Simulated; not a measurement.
# The vacancy V_S in Li2S (Fm-3m) at charge +1

One charge state (+1) of a vacancy in Li2S (Fm-3m), run in a cell of 192 host atoms with 1 S taken out.

Program: an electronic-structure code. Level of theory: plane-wave PAW DFT, PBEsol and HSE06 form with 0.3 exact exchange; relaxation and single points of a defect supercell at fixed charge in a uniform background. Results are calculated unless marked as measured.

In doubt: a hybrid run on one k-point (step 4), which bears on gaps, levels and energies.

### Step 1. Starting point

The cell holds 191 atoms: 128 Li and 63 S. Cell: a = 15.994 Å, b = 15.994 Å, c = 15.994 Å, α = 60.0°, β = 60.0°, γ = 60.0°. It derives from Li2S (space group Fm-3m). Nearest the centre at fractional (0.500, 0.500, 0.500): Li64 at 2.45 Å, Li128 at 2.45 Å, Li125 at 2.45 Å, Li67 at 2.45 Å, Li76 at 2.45 Å, Li112 at 2.45 Å, Li80 at 2.45 Å, Li116 at 2.45 Å. The cell carries charge +1.

Known beforehand: the electronic dielectric constant, 3.96, and the static one, 7.46, computed on the host (DFPT, PBEsol).

The cell's shortest repeat is 16.0 Å.

The total moment is held at 1 μB.

### Step 2. Relaxing the atoms, PBEsol

Each atom starts 0.05 Å or so off its site in a random direction: a symmetric start keeps its symmetry, and would miss off-centre moves and Jahn–Teller distortions. Forces are taken at the zone centre alone. The cell holds 1 electron fewer than the neutral one, with a uniform background that keeps it neutral on the whole. The electron count is odd, so at least one spin is unpaired; this run locks the moment at 1 μB.

qp1_M1.relax/input.yaml reads:

```yaml
crystal:
  lattice:
    - [0.0, 2.82744091, 2.82744091]
    - [2.82744091, 0.0, 2.82744091]
    - [2.82744091, 2.82744091, 0.0]
  atoms:
    - { symbol: Li, position: [0.75, 0.75, 0.75] }
    - { symbol: Li, position: [0.25, 0.25, 0.25] }
    - { symbol: S, position: [0.0, 0.0, 0.0] }
  supercell: [4, 4, 4]
  defects: [{ vacancy: 128 }]
total_charge: 1
basis:
  ecutwfc: 420
  xc_grid: 2
hamiltonian:
  xc: pbesol
kpoints:
  mp_grid: { grid: [1, 1, 1] }
magnetization:
  spin_polarized: true
  initial_magnetization: 1
  spin_locking: { lock_magnetization: hard }
scf:
  occupations: { method: fixed }
  max_iter: 100
output:
  forces: true
  charged_corrections:
    epsilon: 3.96
    static_epsilon: 7.46
    defect_position: [0.5, 0.5, 0.5]
relax:
  f_tol: 0.02
  max_steps: 60
  random_displacement: { amplitude: 0.05, seed: 4419 }
checkpoint:
  write: "../qp1_M1.relax.run"
  compress: false
  write_wavefunctions: true
  write_every: 100000
```

Command:

```console
$ dft run input.yaml --threads 32 --pin off --max-ram 131891MiB --backend cuda --events-out ev --progress --plain --runs-dir out
```

Numbers of over 12 decimals in the logs are rounded to 6 here.

The log of the run:

```text
[... repeated set-up lines and file paths are left out, and long positions are rounded to six places ...]
Engine: dft, aarch64-unknown-linux-gnu
Pseudopotentials: kind: paw
Pseudopotential: Li, paw, valence charge 3, recommended cutoff 420 eV (normal), Li.paw
Pseudopotential: S, paw, valence charge 6, recommended cutoff 420 eV (normal), S.paw
Functional definition: PBEsol
  exchange = pbesol_x
  correlation = pbesol_c
[...]
Crystal: 191 atoms, lattice volume = 2893.281 Å³
Basis set: ecut = 420 eV, 56833 PW (Γ), exchange–correlation on 216×216×216 points (8 copies of the dense FFT grid, shifted against one another)
Bands: 572, of which v1, the nominal top of the filled ones, is band 381 counted from 1 (380 counted from 0)
Symmetry: 1 space group operations
k-points: 1
Non-local potential: Li, projectors of the file, l = 0: 3, l = 1: 2, l = 2: 1
Non-local potential: S, projectors of the file, l = 0: 2, l = 1: 2, l = 2: 2
PAW form: soft (Blöchl's): semilocal exchange-correlation on the pseudo side does not see the compensation charge
PAW frozen core: S, regenerated for the run's functional, and the local potential with it (the file was generated under x = pbe(κ = 0.804, μ = 0.219515), c = pbe(β = 0.066725))
PAW one-centre angular grid: Li, 110 points (default); XC on 64 Gauss nodes
PAW one-centre angular grid: S, 110 points (default); XC on 64 Gauss nodes
Initial density: superposition of atomic densities (chi_scale 0.1, normalization cell, long waves kept (reshape's long-wave potential 0.22 eV rms))
Starting moments: Σ|m| = 1 μB on 191 of 191 sites
Initial wavefunctions: pseudopotential atomic-orbital guess
[...]
Functional: x = pbesol(κ = 0.804, μ = 0.123457), c = pbesol(β = 0.046)
iter 1 solved again at ethr=2.39e-3 eV; its pass at ethr=3.10e-3 eV (dr2=1.82e1 eV) is discarded
SCF iter   1: F=—  HF=-81994.204292 eV  |Δ(HF+E_count)|=         —  Δρ=1.25e-2 (↑1.17e-2 ↓1.25e-2)  dr2=1.82e1  dr2_m=3.62e-2  M=1.000 μB ∫|m|=1.009 μB  Hψ=4528
preconditioner: auto → Resta (q_TF=auto, 2.184 Å⁻¹)  ε∞=3.1  [insulator: Δε(μ)=1.218 eV  Ē_g=10.781 eV  n_scr=530 (ndim 8)  ℏωp=15.5 eV  f_vac=0.000  ε∞_Penn≈3.1]
spin=Collinear: Resta preconditioning applied to the charge; magnetization (m = ρ↑ − ρ↓) channel mixes plain (no charge-response kernel on spin).
SCF iter   2: F=—  HF=-81991.919482 eV  |Δ(HF+E_count)|=    2.28e0  Δρ=9.43e-3 (↑8.87e-3 ↓9.43e-3)  dr2=1.08e1  dr2_m=1.97e-2  M=1.000 μB ∫|m|=1.012 μB  Hψ=775
[...]
SCF iter   7: F=-81990.488355 eV  HF=-81990.488355 eV  |Δ(HF+E_count)|=   3.58e-5  Δρ=3.55e-6 (↑3.50e-6 ↓3.55e-6)  dr2=2.50e-6  dr2_m=2.19e-9  M=1.000 μB ∫|m|=1.037 μB  Hψ=2411
SCF 1 converged in 7 iterations: F = -81990.488355 eV  dr2 = 2.50e-6
  greatest PAW one-centre occupation: 1.000 electrons in one spin orbital (limit 2), on the Li atom at site 82 (counted from 0), in its partial waves of l = 0
relax step   1: F+E_penalty+E_count = -81990.48835492 eV  Δ(F+E_penalty+E_count) = +0.000e0 eV  max|allowed force component| = 7.028e-1 eV/Å  Δτ_max = 0.0000 Å  (7 SCF iters, dr2 threshold 1.00e-5 eV, accepted)
[... the SCF cycles and remarks between the steps are left out from here to the last step ...]
relax step   2: F+E_penalty+E_count = -81991.75681244 eV  Δ(F+E_penalty+E_count) = -1.268e0 eV  max|allowed force component| = 2.095e-1 eV/Å  Δτ_max = 0.1982 Å  (5 SCF iters, dr2 threshold 3.09e-5 eV, accepted)
relax step   3: F+E_penalty+E_count = -81991.97393841 eV  Δ(F+E_penalty+E_count) = -2.171e-1 eV  max|allowed force component| = 1.241e-2 eV/Å  Δτ_max = 0.0467 Å  (6 SCF iters, dr2 threshold 2.74e-6 eV, accepted)
[...]
iter 1 solved again at ethr=3.03e-11 eV; its pass at ethr=3.10e-3 eV (dr2=2.31e-7 eV) is discarded
SCF iter   1: F=—  HF=-81991.973938 eV  |Δ(HF+E_count)|=         —  Δρ=1.25e-6 (↑1.21e-6 ↓1.25e-6)  dr2=2.31e-7  dr2_m=5.16e-10  M=1.000 μB ∫|m|=1.042 μB  Hψ=2950
[...]
SCF iter   2: F=—  HF=-81991.973938 eV  |Δ(HF+E_count)|=   4.55e-8  Δρ=9.14e-7 (↑8.84e-7 ↓9.14e-7)  dr2=1.14e-7  dr2_m=3.24e-10  M=1.000 μB ∫|m|=1.042 μB  Hψ=847
SCF iter   3: F=-81991.973938 eV  HF=-81991.973938 eV  |Δ(HF+E_count)|=   9.04e-8  Δρ=2.07e-7 (↑2.04e-7 ↓2.07e-7)  dr2=7.44e-9  dr2_m=2.12e-11  M=1.000 μB ∫|m|=1.042 μB  Hψ=2286
SCF 4 converged in 3 iterations: F = -81991.973938 eV  dr2 = 7.44e-9
relax step   4: F+E_penalty+E_count = -81991.97393849 eV  Δ(F+E_penalty+E_count) = -8.062e-8 eV  max|allowed force component| = 1.241e-2 eV/Å  Δτ_max = 0.0000 Å  (3 SCF iters, accepted)
[...]
NSCF: frozen V_eff on 1 k-points
the band table was solved once a step of the walk had ended and its energy, with any forces and stress, was formed, with the checks that follow a solve (6811 applications of the Hamiltonian). They found nothing against the state; [...]
SCF converged after 3 iterations
Magnetization: 1.0000 μB (381.0000 up, 380.0000 down)
Absolute magnetization: 1.0418 μB (∫|ρ↑−ρ↓|, with the PAW one-centre terms)
Spin contamination: 0.0026 ħ² per cell (⟨S²⟩ above its minimum at these occupations)
Per-site moments (μB) at R_I (Å): [(1.9399840357590195e-5, 1.009504), (2.0153980761896236e-6, 1.007617), (4.413209652571565e-6, 1.007077), [... 6 left out ...]
Free energy (F): -81991.973938 eV
Harris-Foulkes:  -81991.973938 eV  (|F-HF|=5.40e-9)
Internal energy: -81991.973938 eV  (E = F + TS)
E sigma→0 (E₀):  -81991.973938 eV
Fermi energy:    3.827654 (↑ 3.827654, ↓ 2.385311) eV
--- Per-component energies (eV) ---
  E_band       = -11183.633231
  E_kinetic    = 9660.196432
  E_local      = -23660.262153  (includes V_loc(G=0)·N_el)
  E_nonlocal   = -2445.484212
  E_hartree    = 7231.724136
  E_xc         = -7501.157151
  E_vxc        = -7382.749709  (∫ρ·V_xc dr)
  E_paw        = -39320.906961  (= ΣΔE_a)
  E_vpaw       = -1818.784335  (= ΣTr[D̂ρ^β])
  E_aug_tail   = 0.002095  (compensation charges beyond the density's cutoff)
  E_ewald      = -25959.988931
  E_core_change = 3.902806  (= ΣΔE_core)
  E_smearing   = -0.000000  (= −TS)
  E_closure    = 0.000000  (closes the sum)
  E_deformation_potential = 12.292014  (in the stress; not in F)
  Σ components = -81991.973938   (vs F -81991.973938, Δ=0.00e0)
--- Forces (eV/Å), atoms counted from 1 ---
  atom   1  Li    -0.00633254     0.00264599    -0.00026513
  atom   2  Li     0.00009409    -0.00201102     0.00189362
  [... 4 atoms left out ...]
  [... 185 more lines of this table ...]
  max |Σ_I F_I| component: 1.01e-5 eV/Å
--- Charged-cell corrections in eV (Makov–Payne, q = +1.000 e, ε = 7.460) ---
  F (periodic)     = -81991.973938  (uncorrected; the corrections below are reported, never added to it)
  E_corr1          = +0.195626  (monopole, q²α_M/2εL)
  F Makov-Payne    = -81991.778313  (F + E_corr1; no measured alignment; for a localised charge, not one spread in a band: unchecked)
  no potential alignment in this run, which stands beside a crystal: run the host's input off dft write-host-input, and read the two finished runs by dft place-levels (neither reads a slab, a wire or a sheet, whose cell leaves a vacuum)
--- Band table (eV) ---
  k-point 0 ↑: bands = ["-41.4382", "-41.4349", "-41.4333", "-41.4305", "-41.4276", "-41.4273", "-41.4266", "-41.4234", "-41.1245", [... rest cut ...]
  k-point 0 ↓: bands = ["-41.4217", "-41.4187", "-41.4171", "-41.4144", "-41.4115", "-41.4112", "-41.4106", "-41.4075", "-41.1245", [... rest cut ...]
--- Relaxed structure (4 steps of the walk, 4 accepted, 0 SCFs on fresh bases) ---
  F+E_penalty+E_count = -81991.97393849 eV   max|allowed force component| = 1.241e-2 eV/Å
  atoms:
    - { symbol: Li, position: [0.187242, 0.187683, 0.187642] }
    - { symbol: Li, position: [0.062249, 0.062286, 0.062545] }
    [... 4 atoms left out ...]
  [... 185 more lines of this table ...]
```

The job ended after 5.9 s (1 × NVIDIA GB200 with 32 threads of Arm Neoverse V2, shared host; peak memory 2.9 GiB).

Relaxation path:

```csv
step,energy less that of the first step (eV),largest force component (eV/Å)
1,0.0000,0.7028
2,-1.2685,0.2095
3,-1.4856,0.0124
4,-1.4856,0.0124
```

The atoms that moved most (Å, from the sites as typed, ahead of the random displacement):

```csv
atom,dx,dy,dz,length
Li128,0.111,0.112,0.112,0.194
Li80,0.110,-0.110,-0.110,0.191
Li116,-0.110,0.109,-0.110,0.190
Li76,0.108,-0.108,0.108,0.187
Li125,-0.109,-0.106,0.109,0.187
Li112,-0.108,0.108,0.106,0.185
Li67,0.106,0.105,-0.106,0.183
Li64,-0.101,-0.101,-0.103,0.176
```

The largest force component ends at 0.0124 eV/Å, within the tolerance of 0.02 eV/Å. The energy fell by 1.49 eV, counted from the randomly displaced start.

Neighbours of the ideal centre at the end:

```csv
atom,distance (Å)
Li64,2.625
Li67,2.633
Li112,2.633
Li125,2.635
Li76,2.636
Li116,2.639
Li80,2.640
Li128,2.642
```

### Step 3. Single point

This run also reports how far each state near the gap is spread, and the spin density at the nuclei.

qp1_M1.semi/input.yaml reads:

```yaml
crystal:
  checkpoint: "../qp1_M1.relax.run"
  host: checkpoint
total_charge: 1
basis:
  ecutwfc: 420
  xc_grid: 2
hamiltonian:
  xc: pbesol
kpoints:
  mp_grid: { grid: [1, 1, 1] }
magnetization:
  spin_polarized: true
  initial_magnetization: 1
  spin_locking: { lock_magnetization: hard }
scf:
  occupations: { method: fermi_dirac, width: 0.01 }
  max_iter: 100
output:
  forces: true
  charged_corrections:
    epsilon: 3.96
    static_epsilon: 7.46
    defect_position: [0.5, 0.5, 0.5]
  eigenvalues: true
  eigenstates: { localisation: true }
  efg: {}
checkpoint:
  read: "../qp1_M1.relax.run"
  write: "../qp1_M1.semi.run"
  compress: false
  write_wavefunctions: false
  write_every: 100000
```

The log of the run:

```text
[...]
crystal.checkpoint: the structure is that of <dir>, a `relax` run, at its step 4: its result, under pbesol at a charge of 1 e; 191 atoms read, 0 with a starting moment; crystal.structure_sha256 for this input is
[...]
device memory: the entry about to start is reckoned to put 12.2 GiB on a device that reports 182.5 GiB free
GPU FFT provider: cuFFT
GPU libraries: cuBLAS 13.8.1, cuFFT 12.4.0, cuSOLVER 12.3.2
GPU matrix products: emulated (plane waves: as basis.precision tells), large ones in fixed point in workspaces of 1.00 GiB
Crystal: 191 atoms, lattice volume = 2893.281 Å³
Basis set: ecut = 420 eV, 56833 PW (Γ), exchange–correlation on 216×216×216 points (8 copies of the dense FFT grid, shifted against one another)
Bands: 572, of which v1, the nominal top of the filled ones, is band 381 counted from 1 (380 counted from 0)
Symmetry: 1 space group operations
[...]
k-points: 1
[...]
Starting moments: Σ|m| = 1 μB on 191 of 191 sites; this step starts from the density that it was given
[...]
GPU buffer pool allocated for 1259712 grid points (all kernels)
GPU transforms: local potential and band sums: pruned to the plane-wave sphere, on 108×108×108
[...]
SCF iter   2: F=-81991.973938 eV  HF=-81991.973938 eV  |Δ(HF+E_count)|=   2.30e-9  Δρ=1.63e-7 (↑1.60e-7 ↓1.63e-7)  dr2=4.83e-9  dr2_m=1.23e-11  M=1.000 μB ∫|m|=1.042 μB  Hψ=1226
SCF 1 converged in 2 iterations: F = -81991.973938 eV  dr2 = 4.83e-9
[...]
SCF converged after 2 iterations
Magnetization: 1.0000 μB (381.0000 up, 380.0000 down)
Absolute magnetization: 1.0418 μB (∫|ρ↑−ρ↓|, with the PAW one-centre terms)
[...]
Per-site moments (μB) at R_I (Å): [(1.9398932351853226e-5, 1.009504), (2.012278926042533e-6, 1.007617), (4.4151549223845685e-6, 1.007077), [... 6 left out ...]
Free energy (F): -81991.973938 eV
[...]
Internal energy: -81991.973938 eV  (E = F + TS)
E sigma→0 (E₀):  -81991.973938 eV
Fermi energy:    4.334187 (↑ 4.722284, ↓ 3.618425) eV
[...]
--- Forces (eV/Å), atoms counted from 1 ---
  atom   1  Li    -0.00633357     0.00264787    -0.00026398
  atom   2  Li     0.00009581    -0.00201185     0.00189438
  [... 4 atoms left out ...]
  [... 185 more lines of this table ...]
  max |Σ_I F_I| component: 7.23e-6 eV/Å
--- PAW observables at the nuclei: V_zz in 10²¹ V/m², potentials from the cell's mean, atoms counted from 1 ---
  [...]
--- Charged-cell corrections in eV (Makov–Payne, q = +1.000 e, ε = 3.960 of the electrons, 7.460 with the ions) ---
[...]
E_corr1          = +0.368527  (monopole, q²α_M/2εL)
  F Makov-Payne    = n/a  (the rows are of the electrons' constant alone; dft place-levels tells what screens the charge)
[...]
--- Band table (eV) ---
[...]
```

Wall time 6.5 s (1 × NVIDIA GB200 with 32 threads); peak memory 2.8 GiB.

From eigenstates.tsv, first k-point; energies on the run's zero. The participation number counts the atoms that a state is spread over, of 191; bands count from 0.

```csv
spin,band,energy (eV),occupation,participation,largest share on,share
down,374,2.119,1.00,52.4,S27,0.05
down,375,2.119,1.00,55.4,S99,0.05
down,376,2.119,1.00,53.8,S33,0.05
down,377,2.385,1.00,82.2,S3,0.02
down,378,2.385,1.00,83.3,S3,0.02
down,379,2.385,1.00,82.3,S3,0.02
down,380,4.841,0.00,16.5,Li64,0.09
down,381,5.635,0.00,181.0,Li83,0.01
down,382,5.635,0.00,181.0,Li19,0.01
down,383,5.737,0.00,157.4,Li64,0.02
down,384,6.671,0.00,184.4,Li142,0.01
up,375,2.118,1.00,55.2,S99,0.05
up,376,2.118,1.00,53.6,S33,0.05
up,377,2.384,1.00,81.8,S3,0.02
up,378,2.384,1.00,83.0,S3,0.02
up,379,2.384,1.00,81.9,S3,0.02
up,380,3.828,1.00,13.4,Li64,0.10
up,381,5.624,0.00,181.3,Li83,0.01
up,382,5.624,0.00,181.3,Li19,0.01
up,383,5.658,0.00,179.1,Li80,0.01
up,384,6.391,0.00,18.8,Li80,0.13
up,385,6.391,0.00,21.6,Li76,0.09
```

Under PBEsol at the zone centre alone, the highest filled state is spin up, spread over 13 of 191 atoms, and the lowest empty one, 1.01 eV above it, is spin down, spread over 16 of 191 atoms.

The largest moments in the atoms' spheres: Li64 0.02, Li67 0.02, Li112 0.02, Li116 0.02, Li125 0.02, Li80 0.02 μB.

Contact couplings A = (2/3) μ0 ge μB gN μN ρs / (2S h), for each element's most abundant magnetic isotope:

```csv
atom,isotope,distance from the centre (Å),contact spin density (e/Å³),A (MHz)
Li64,7Li,2.63,0.0360,9.3
Li67,7Li,2.63,0.0346,8.9
Li112,7Li,2.63,0.0345,8.9
Li125,7Li,2.63,0.0343,8.8
Li116,7Li,2.64,0.0342,8.8
Li80,7Li,2.64,0.0339,8.7
Li76,7Li,2.64,0.0339,8.7
Li128,7Li,2.64,0.0331,8.5
S120,33S,3.99,0.0461,2.3
S126,33S,3.98,0.0461,2.3
```

### Step 4. Relaxing the atoms, HSE06 form with 0.3 exact exchange

A change of functional changes the forces, most of all where a carrier localises, so the structure is relaxed again under HSE06 form with 0.3 exact exchange.

qp1_M1.hrelax/input.yaml reads:

```yaml
crystal:
  checkpoint: "../qp1_M1.relax.run"
  host: checkpoint
total_charge: 1
basis:
  ecutwfc: 420
  xc_grid: 2
hamiltonian:
  xc: { preset: hse06, exx: 0.3 }
kpoints:
  mp_grid: { grid: [1, 1, 1] }
magnetization:
  spin_polarized: true
  initial_magnetization: 1
  spin_locking: { lock_magnetization: hard }
scf:
  occupations: { method: fixed }
  max_iter: 100
output:
  forces: true
  charged_corrections:
    epsilon: 3.96
    static_epsilon: 7.46
    defect_position: [0.5, 0.5, 0.5]
relax:
  f_tol: 0.03
  max_steps: 40
  escape_saddle: false
checkpoint:
  read: "../qp1_M1.relax.run"
  write: "../qp1_M1.hrelax.run"
  compress: false
  write_wavefunctions: true
  write_every: 100000
```

The log of the run:

```text
[...]
Warning: checkpoint.read: hamiltonian.xc differs: saved pbesol, current {"exchange":"pbe","correlation":"pbe","exx":{"coeff":0.3,"omega":0.207870}}; the SCF iterates under this deck's functional from the saved state
[...]
davidson cushion auto → on  (no smearing: the cushion is to keep the highest requested band from converging to the state above it; pin scf.eigensolver.cushion to override)
[...]
Crystal: 191 atoms, lattice volume = 2893.281 Å³
Basis set: ecut = 420 eV, 56833 PW (Γ), exchange–correlation on 216×216×216 points (8 copies of the dense FFT grid, shifted against one another)
Bands: 572, of which v1, the nominal top of the filled ones, is band 381 counted from 1 (380 counted from 0)
Symmetry: 1 space group operations
[...]
k-points: 1
[...]
Internal energy: -83355.757706 eV  (E = F + TS)
E sigma→0 (E₀):  -83355.757706 eV
Fermi energy:    3.481494 (↑ 3.481494, ↓ 1.576497) eV
[...]
--- Forces (eV/Å), atoms counted from 1 ---
  atom   1  Li    -0.00606221     0.00303369     0.00004751
  atom   2  Li    -0.00005635    -0.00213473     0.00175966
  [... 4 atoms left out ...]
  [... 185 more lines of this table ...]
  max |Σ_I F_I| component: 5.22e-5 eV/Å
--- Charged-cell corrections in eV (Makov–Payne, q = +1.000 e, ε = 7.460) ---
[...]
E_corr1          = +0.195626  (monopole, q²α_M/2εL)
[...]
--- Band table (eV) ---
[...]
guard bands above this table: 52 of the run's 572 bands. The solve was not asked for them (output.publish_guard_bands: true or output.eigenvalues: true publishes all)
--- Relaxed structure (1 steps of the walk, 1 accepted, 0 SCFs on fresh bases) ---
  F+E_penalty+E_count = -83355.75770556 eV   max|allowed force component| = 1.264e-2 eV/Å
  atoms:
    - { symbol: Li, position: [0.187242, 0.187683, 0.187642] }
    - { symbol: Li, position: [0.062249, 0.062286, 0.062545] }
    [... 4 atoms left out ...]
  [... 185 more lines of this table ...]
[key lines of the parts left out:]
Magnetization: 1.0000 μB (381.0000 up, 380.0000 down)
Free energy (F): -83355.757706 eV
```

Elapsed: 18 s, on 1 × NVIDIA GB200 with 32 threads; peak memory 4.1 GiB; 64 s of CPU time.

No atom moved by 0.005 Å in the relaxation.

The largest force component ends at 0.0126 eV/Å, within the tolerance of 0.03 eV/Å.

[end of part 1 of 2]

[Logs are printed without paths, hosts, clocks, repeated set-up lines and the standing remarks that a program may print on its own settings, such as how far it seeks lower states.]

[Hosts, paths, dates, database ids (printed as entryN), source tags and the programs' standing remarks are cut or masked in the printed files.]

[A defect's name tells the site on which it was built; relaxed atoms can leave that site.]

[For some hosts the program warned that the k-mesh of the response run may be too coarse for force constants and the static dielectric constant; such warnings are not shown here.]
